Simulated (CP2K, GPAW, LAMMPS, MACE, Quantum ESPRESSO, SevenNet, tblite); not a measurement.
# Site energies of Ge in place of Si in amorphous 57SiO2-30PbO-13Na2O (mol %) (62 atoms) across programs

At which of several sites of amorphous 57SiO2-30PbO-13Na2O (mol %) (62 atoms) does Ge in place of Si cost least, and do cheaper methods find the same site as plane waves?

Results are calculated, not measured.

**1. The structure**

The cell holds 62 atoms (13 Si, 7 Pb, 6 Na and 36 O), with edges of 9.57, 9.57 and 9.57 Å. Recipe: 62 atoms (13 Si, 7 Sr, 6 Na, 36 O) placed at random at 3.29 g/cm³, melted at 5000 K for 10 ps at fixed volume with the Morse and Coulomb pair potential with partial charges (Pedone, Malavasi, Menziani, Cormack and Segre, J. Phys. Chem. B 110, 11780 (2006)). Quenched from 5000 K to 300 K at 10 K/ps and fixed volume, held 5 ps, then minimised at fixed cell. Then Sr was replaced by Pb and the cell scaled by 1.008 (the potential has no terms for the new elements, so the cell is a start for a DFT relaxation). Then the atoms were relaxed with MACE MPA-0 medium in the fixed cell.

**2. The reference input**

Quantum ESPRESSO 7.5: Kohn-Sham DFT, PBE, SSSP efficiency 1.3.0 pseudopotentials, plane waves. Its input, pw.in, for the unchanged cell:

```
&control
  calculation = 'scf'
  pseudo_dir = './pseudo'
  outdir = './tmp'
  disk_io = 'none'
  tprnfor = .true.
  tstress = .true.
/
&system
  ibrav = 0
  nat = 62
  ntyp = 4
  ecutwfc = 60
  ecutrho = 480
  nosym = .true.
  occupations = 'smearing'
  smearing = 'fd'
  degauss = 0.003675
/
&electrons
  conv_thr = 3.1e-07
  electron_maxstep = 100
  mixing_beta = 0.4
  mixing_mode = 'plain'
  diagonalization = 'david'
/
ATOMIC_SPECIES
Si 28.085 Si.upf
Pb 207.200 Pb.upf
Na 22.990 Na.upf
O 15.999 O.upf
CELL_PARAMETERS angstrom
9.56602 0.00000 0.00000
0.00000 9.56602 0.00000
0.00000 0.00000 9.56602
ATOMIC_POSITIONS crystal
Si 0.02529 0.35479 0.09394
Si 0.32563 0.10300 0.16309
Si 0.34467 0.11334 0.83436
Si 0.29916 0.43002 0.23094
[... 56 atom lines left out ...]
O 0.40310 0.49452 0.11212
O 0.48407 0.05185 0.74974
K_POINTS gamma
```

```console
$ OMP_NUM_THREADS=1 mpirun -np 2 pw.x -in pw.in > output.txt
```

Wall time 3.6 min (2 MPI ranks of Arm Neoverse V2, shared host); peak memory 2.4 GiB.

It converged with an r.m.s. force component of 0.072 eV/Å and a pressure of 1.4 GPa.

**3. Levels of theory**

The levels share the cells and solve them as single points, though not every level runs every cell. CPU time is summed over a level's finished runs, on a host shared with the other runs, so it is rough; the force column is the median over cells of the r.m.s. difference of force components from the reference.

```
                level                       basis or training data  k-points  runs finished  CPU time  peak memory (GiB)  force difference (meV/Å)
              QE, PBE      plane waves, SSSP efficiency, 60/480 Ry         Γ         4 of 4    30 min                2.4                 reference
CP2K double zeta, PBE  DZVP-MOLOPT-SR, GTH-PBE potentials, 1200 Ry         Γ         3 of 3         -                  -                        98
        GPAW dzp, PBE                  dzp orbitals, PAW, h 0.18 Å         Γ         3 of 3         -                  -                       358
      tblite GFN1-xTB   tight binding with its own dispersion term         Γ         3 of 3         -                  -                       443
    MACE MPA-0 medium           trained on PBE(+U) plane-wave data         -         4 of 4         -                  -                        67
        SevenNet l3i5           trained on PBE(+U) plane-wave data         -         4 of 4         -                  -                        39
```

The reference's own r.m.s. force component runs from 67 to 72 meV/Å over these cells. MACE MPA-0 medium relaxed the atoms, so in the cells that it relaxed its own forces are small, and its entry isn't an independent test there.

**4. The sites**

Each changed cell was relaxed with MACE MPA-0 medium before the single points. Neighbours are the site's nearest atoms before the change.

```
site  nearest atoms  their mean distance (Å)  atoms within 6 Å  largest move on relaxing (Å)  longest force left in the reference (eV/Å)
 Si3             O4                     1.65                62                          0.15                                        0.34
 Si2             O4                     1.65                64                          0.22                                        0.28
 Si7             O4                     1.65                66                          0.19                                        0.35
```

**5. Site energies**

All changed cells hold the same atoms, so within one level their energies compare with no chemical potential. Energies in eV, less that of Si3, the reference's cheapest site; the last column is the largest deviation from the reference once each row's mean is taken off.

```
                level   Si3    Si2   Si7  cheapest  largest deviation
              QE, PBE  0.00   0.01  0.20       Si3                  -
CP2K double zeta, PBE  0.00   0.03  0.27       Si3               0.04
        GPAW dzp, PBE  0.00   0.00  0.24       Si2               0.03
      tblite GFN1-xTB  0.00   0.47  0.53       Si3               0.27
    MACE MPA-0 medium  0.00  -0.03  0.16       Si2               0.03
        SevenNet l3i5  0.00   0.04  0.21       Si3               0.01
```

**6. Outcome**

In the reference the cheapest site is Si3 (O4) and the dearest Si7 (O4), 0.20 eV higher. 3 of the 5 other levels pick the same cheapest site; GPAW dzp, PBE picks Si2 and MACE MPA-0 medium picks Si2. The two cheapest sites lie only 0.010 eV apart in the reference, so their order is fragile.

SevenNet l3i5 follows the reference most closely (0.01 eV at worst) and tblite GFN1-xTB least (0.27 eV). The other programs at PBE deviate by 0.04 eV at most, the learned potentials by 0.01 to 0.03 eV. The reference's gap of 3.62 eV in the unchanged cell becomes 3.53 eV (Si3), 3.56 eV (Si2) and 3.58 eV (Si7).

**Limits.** The geometries are those of MACE MPA-0 medium; forces of up to 0.35 eV/Å remain in the reference, so relaxing in DFT would lower the energies, by amounts that can differ from site to site. For MACE MPA-0 medium alone these are relaxed energies. Defects interact with their periodic images. Only 3 of the 13 Si sites are compared. Learned potentials don't solve for electrons, so the charge or spin state of a defect can't be set in them. The quench rate of 10 K/ps is many orders above laboratory rates, so the cell is likely richer in defects and strain than a real sample. The reference samples only Γ, in a cell whose shortest periodic width is 10 Å. Spin–orbit coupling is left out, which matters for the levels of the heavy elements. The reference isn't exact: its cutoffs and mesh weren't converged further here. Where levels are smeared, the DFT runs use Fermi–Dirac occupations at 580 K (0.05 eV), and energies are free energies.

[Logs are printed without paths, hosts, clocks, repeated set-up lines and the standing remarks that a program may print on its own settings, such as how far it seeks lower states.]

[Hosts, paths, dates, database ids (printed as entryN), source tags and the programs' standing remarks are cut or masked in the printed files.]
